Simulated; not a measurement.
## Liquid (Li)(F,Cl) at 1400 K: localised basis and plane waves in one script

Are support functions accurate enough here, and are they any cheaper at this size?

Program: an electronic-structure code. Level of theory: Kohn-Sham DFT, LDA, PAW, plane waves and support functions. Results are calculated unless marked as measured.

## (1) The starting structure

The cell holds 74 atoms: 37 Li, 16 F and 21 Cl. Its edges and angles: a = 12.414 Å, b = 12.414 Å, c = 12.414 Å, α = 90.0°, β = 90.0°, γ = 90.0°. 74 atoms (37 Li, 16 F, 21 Cl) placed at random at 1.58 g/cm^3, melted at 1600 K for 10 ps at fixed volume with the Lennard-Jones and Coulomb ion parameters for SPC/E (Joung and Cheatham, J. Phys. Chem. B 112, 9020 (2008)), full charges. Snapshot at the end of a hold of 15 ps at 1400 K and zero pressure.

## (2) Running it

The structure comes from a classical simulation and is read from a file. Only Γ is sampled; the cell is 12.4 Å or more across in its periodic directions. Occupations are fixed because a gap is expected. Plane waves come first and serve as the reference; failures are caught so that the loop goes on.

The input, POSCAR:

```
Li37Cl21F16
1.0
  12.4139 0.0000 0.0000
  0.0000 12.4139 0.0000
  0.0000 0.0000 12.4139
Cl F Li
21 16 37
Direct
  0.13066 0.70634 0.03140
  0.27693 0.92900 0.41165
  0.16176 0.17450 0.69972
  0.80021 0.20867 0.20670
  0.50138 0.67308 0.33192
  0.28927 0.45989 0.87040
  0.04995 0.61102 0.70842
  0.75953 0.45204 0.75016
  0.45347 0.85372 0.09454
  0.65575 0.43550 0.03217
  0.57520 0.13316 0.38462
  0.45932 0.70814 0.79037
  0.85271 0.15825 0.56434
  0.92066 0.92965 0.88460
  0.44843 0.36558 0.23158
  0.61031 0.03661 0.91919
  0.39532 0.04878 0.65706
  0.01086 0.46760 0.05740
  0.29300 0.15577 0.15640
  0.93826 0.63283 0.42163
  0.89416 0.89910 0.25471
  0.29384 0.24868 0.45129
  0.16415 0.57940 0.27372
  0.68591 0.38941 0.46836
  0.05111 0.11868 0.37450
  0.99230 0.37725 0.53096
  0.10156 0.88232 0.68436
  0.45665 0.52127 0.60541
  0.56112 0.29194 0.68072
  0.72059 0.62834 0.56579
  0.44833 0.27370 0.91521
  0.17492 0.71263 0.50687
  0.32436 0.99888 0.90128
  0.41421 0.53400 0.07306
  0.88473 0.87939 0.58585
  0.22142 0.45981 0.57319
  0.84373 0.42821 0.29745
  0.12869 0.55725 0.88695
  0.55673 0.52912 0.16754
  0.48630 0.90227 0.88491
  0.74956 0.55166 0.42508
  0.39613 0.35421 0.04900
  0.03620 0.81947 0.80021
  0.26632 0.70155 0.35826
  0.69951 0.32632 0.31520
  0.49394 0.19408 0.17472
  0.10394 0.39736 0.68357
  0.11215 0.57615 0.50296
  0.13345 0.19329 0.50083
  0.25967 0.54882 0.09814
  0.45098 0.56390 0.91962
  0.27973 0.89725 0.02015
  0.84086 0.37974 0.08253
  0.58412 0.43777 0.58554
  0.89302 0.01763 0.68109
  0.40180 0.13327 0.88304
  0.30776 0.59937 0.63304
  0.85540 0.94756 0.05901
  0.38472 0.31730 0.72640
  0.83986 0.61560 0.68066
  0.54202 0.65925 0.59464
  0.90547 0.05554 0.35934
  0.01794 0.55039 0.21752
  0.83502 0.35020 0.58054
  0.94791 0.30594 0.38812
  0.37649 0.08580 0.44854
  0.68422 0.32211 0.87206
  0.54960 0.16710 0.57432
  0.55399 0.83748 0.26134
  0.05447 0.80893 0.54335
  0.21387 0.00153 0.75362
  0.27709 0.41950 0.42614
  0.84434 0.83085 0.44499
  0.19321 0.11669 0.31916
```

The input, linear_scaling.py:

```python
import time
import warnings
import numpy as np
from ase.io import read
import dft as az

warnings.simplefilter("ignore", az.DeckWarning)
atoms = read("POSCAR")
print(atoms.get_chemical_formula(), "-", len(atoms), "atoms; cell", atoms.cell.cellpar().round(3))

base = (
    az.Crystal.from_ase(atoms)
    .calculation()
    .functional("lda")
    .basis(450)
    .kpoints(1, 1, 1)
    .occupations("fixed")
    .forces()
    .band_table()
)
runs = {'plane waves': base}
for level in ['low', 'medium']:
    runs[level] = base.eigensolver('support_functions', accuracy=level)
for h in [0.35, 0.26, 0.2]:
    runs[f'h = {h} A'] = base.eigensolver('support_functions', accuracy='medium', spacing=h)

def gap_of(report):
    e = np.concatenate(report["eigenvalues_ev"]); f = np.concatenate(report["occupations"])
    f = f / f.max()  # a half-filled level counts on both sides, so the gap is then zero
    return e[f > 0.3].max(), e[f < 0.7].min()

rows = []
for name, calc in runs.items():
    start = time.time()
    try:
        r = calc.run(threads=4).report
    except az.DftError as error:
        print(name, 'failed:', str(error)[:110])
        continue
    homo, lumo = gap_of(r)
    rows.append((name, r['free_energy_ev'] / len(atoms), np.array(r['forces_ev_ang']), max(lumo - homo, 0), np.nan, r['n_iterations'], time.time() - start))
    print(name, f"F = {r['free_energy_ev']:.4f} eV, {r['n_iterations']} iterations, {time.time() - start:.0f} s", flush=True)

ref = rows[0]
scale = np.sqrt(np.mean(ref[2] ** 2))
print(f"r.m.s. force of the reference: {scale:.3f} eV/A")
print("       basis  dE (meV/atom)  dF rms (meV/A)  dF (%)  gap (eV)  iter  time (s)")
for name, e, f, gap, p, n, t in rows:
    df = np.sqrt(np.mean((f - ref[2]) ** 2))
    print(f"{str(name):>12s} {1000 * (e - ref[1]):14.2f} {1000 * df:15.2f} {100 * df / scale:7.2f} {gap:9.3f} {n:5d} {t:9.1f}")
```

Started as:

```sh
$ python linear_scaling.py
```

Log:

```text
Cl21F16Li37 - 74 atoms; cell [12.414 12.414 12.414 90.    90.    90.   ]
plane waves F = -42182.7959 eV, 10 iterations, 10 s
low F = -42182.8871 eV, 15 iterations, 111 s
medium F = -42182.8871 eV, 17 iterations, 118 s
RunWarning: the support functions' grid is too coarse for Cl, F, Li at this accuracy level, or its error can't be read off the file, so forces and energies can miss the level's bounds. Where that matters [...]
h = 0.35 A F = -42173.6080 eV, 18 iterations, 41 s
h = 0.26 A F = -42183.0704 eV, 18 iterations, 70 s
RunWarning: the support functions' grid is too coarse for F at this accuracy level, or its error can't be read off the file, so forces and energies can miss the level's bounds. Where that matters [...]
h = 0.2 A F = -42182.8846 eV, 17 iterations, 145 s
r.m.s. force of the reference: 0.400 eV/A
       basis  dE (meV/atom)  dF rms (meV/A)  dF (%)  gap (eV)  iter  time (s)
 plane waves           0.00            0.00    0.00     2.988    10       9.7
         low          -1.23            0.20    0.05     2.989    15     110.6
      medium          -1.23            0.16    0.04     2.988    17     118.1
  h = 0.35 A         124.16          129.69   32.43     2.980    18      41.1
  h = 0.26 A          -3.71            1.33    0.33     2.988    18      69.6
   h = 0.2 A          -1.20            0.12    0.03     2.988    17     145.0
```

It took 8.2 min on 4 threads of Arm Neoverse V2, shared host; peak memory 4.7 GiB.

## (3) Outcome

```
reference run                           : plane waves, 9.7 s
r.m.s. force component of the reference : 0.400 eV/Å
largest r.m.s. force difference         : 130 meV/Å (spacing 0.35 Å)
smallest r.m.s. force difference        : 0.115 meV/Å (spacing 0.2 Å)
energy differences                      : -3.71 to 124 meV/atom
```

In words: The cheapest setting whose forces lie within 1 % of the reference is spacing 0.26 Å, at 7.2 times the reference's time. The code marks that grid as too coarse for the level's bounds, so it may do worse at other geometries. At 74 atoms, on a shared host, the support-function runs take 4.2 to 15 times as long as plane waves; they are meant for larger cells, which this script doesn't test, and these runs keep the full density matrix. Where the grid is fine enough, totals of the two bases differ a little, through their grids or the reference's own cutoff, so differences of energy should be taken within one basis. The library's default PAW files were made with PBE. Notices that the program raised in these runs, those on memory apart (the script silences some of them): band table not solved further, net force over tolerance, support egg box force and symmetry auto disabled. The cell is one small sample, a snapshot of a classical melt.

[Logs are printed without paths, hosts, clocks, repeated set-up lines and the standing remarks that a program may print on its own settings, such as how far it seeks lower states.]

[Hosts, paths, dates, database ids (printed as entryN), source tags and the programs' standing remarks are cut or masked in the printed files.]

[Scripts of this kind were picked in part by their result: those with far moves, changed bonds, near-zero gaps or large misses at database cells are mostly left out.]
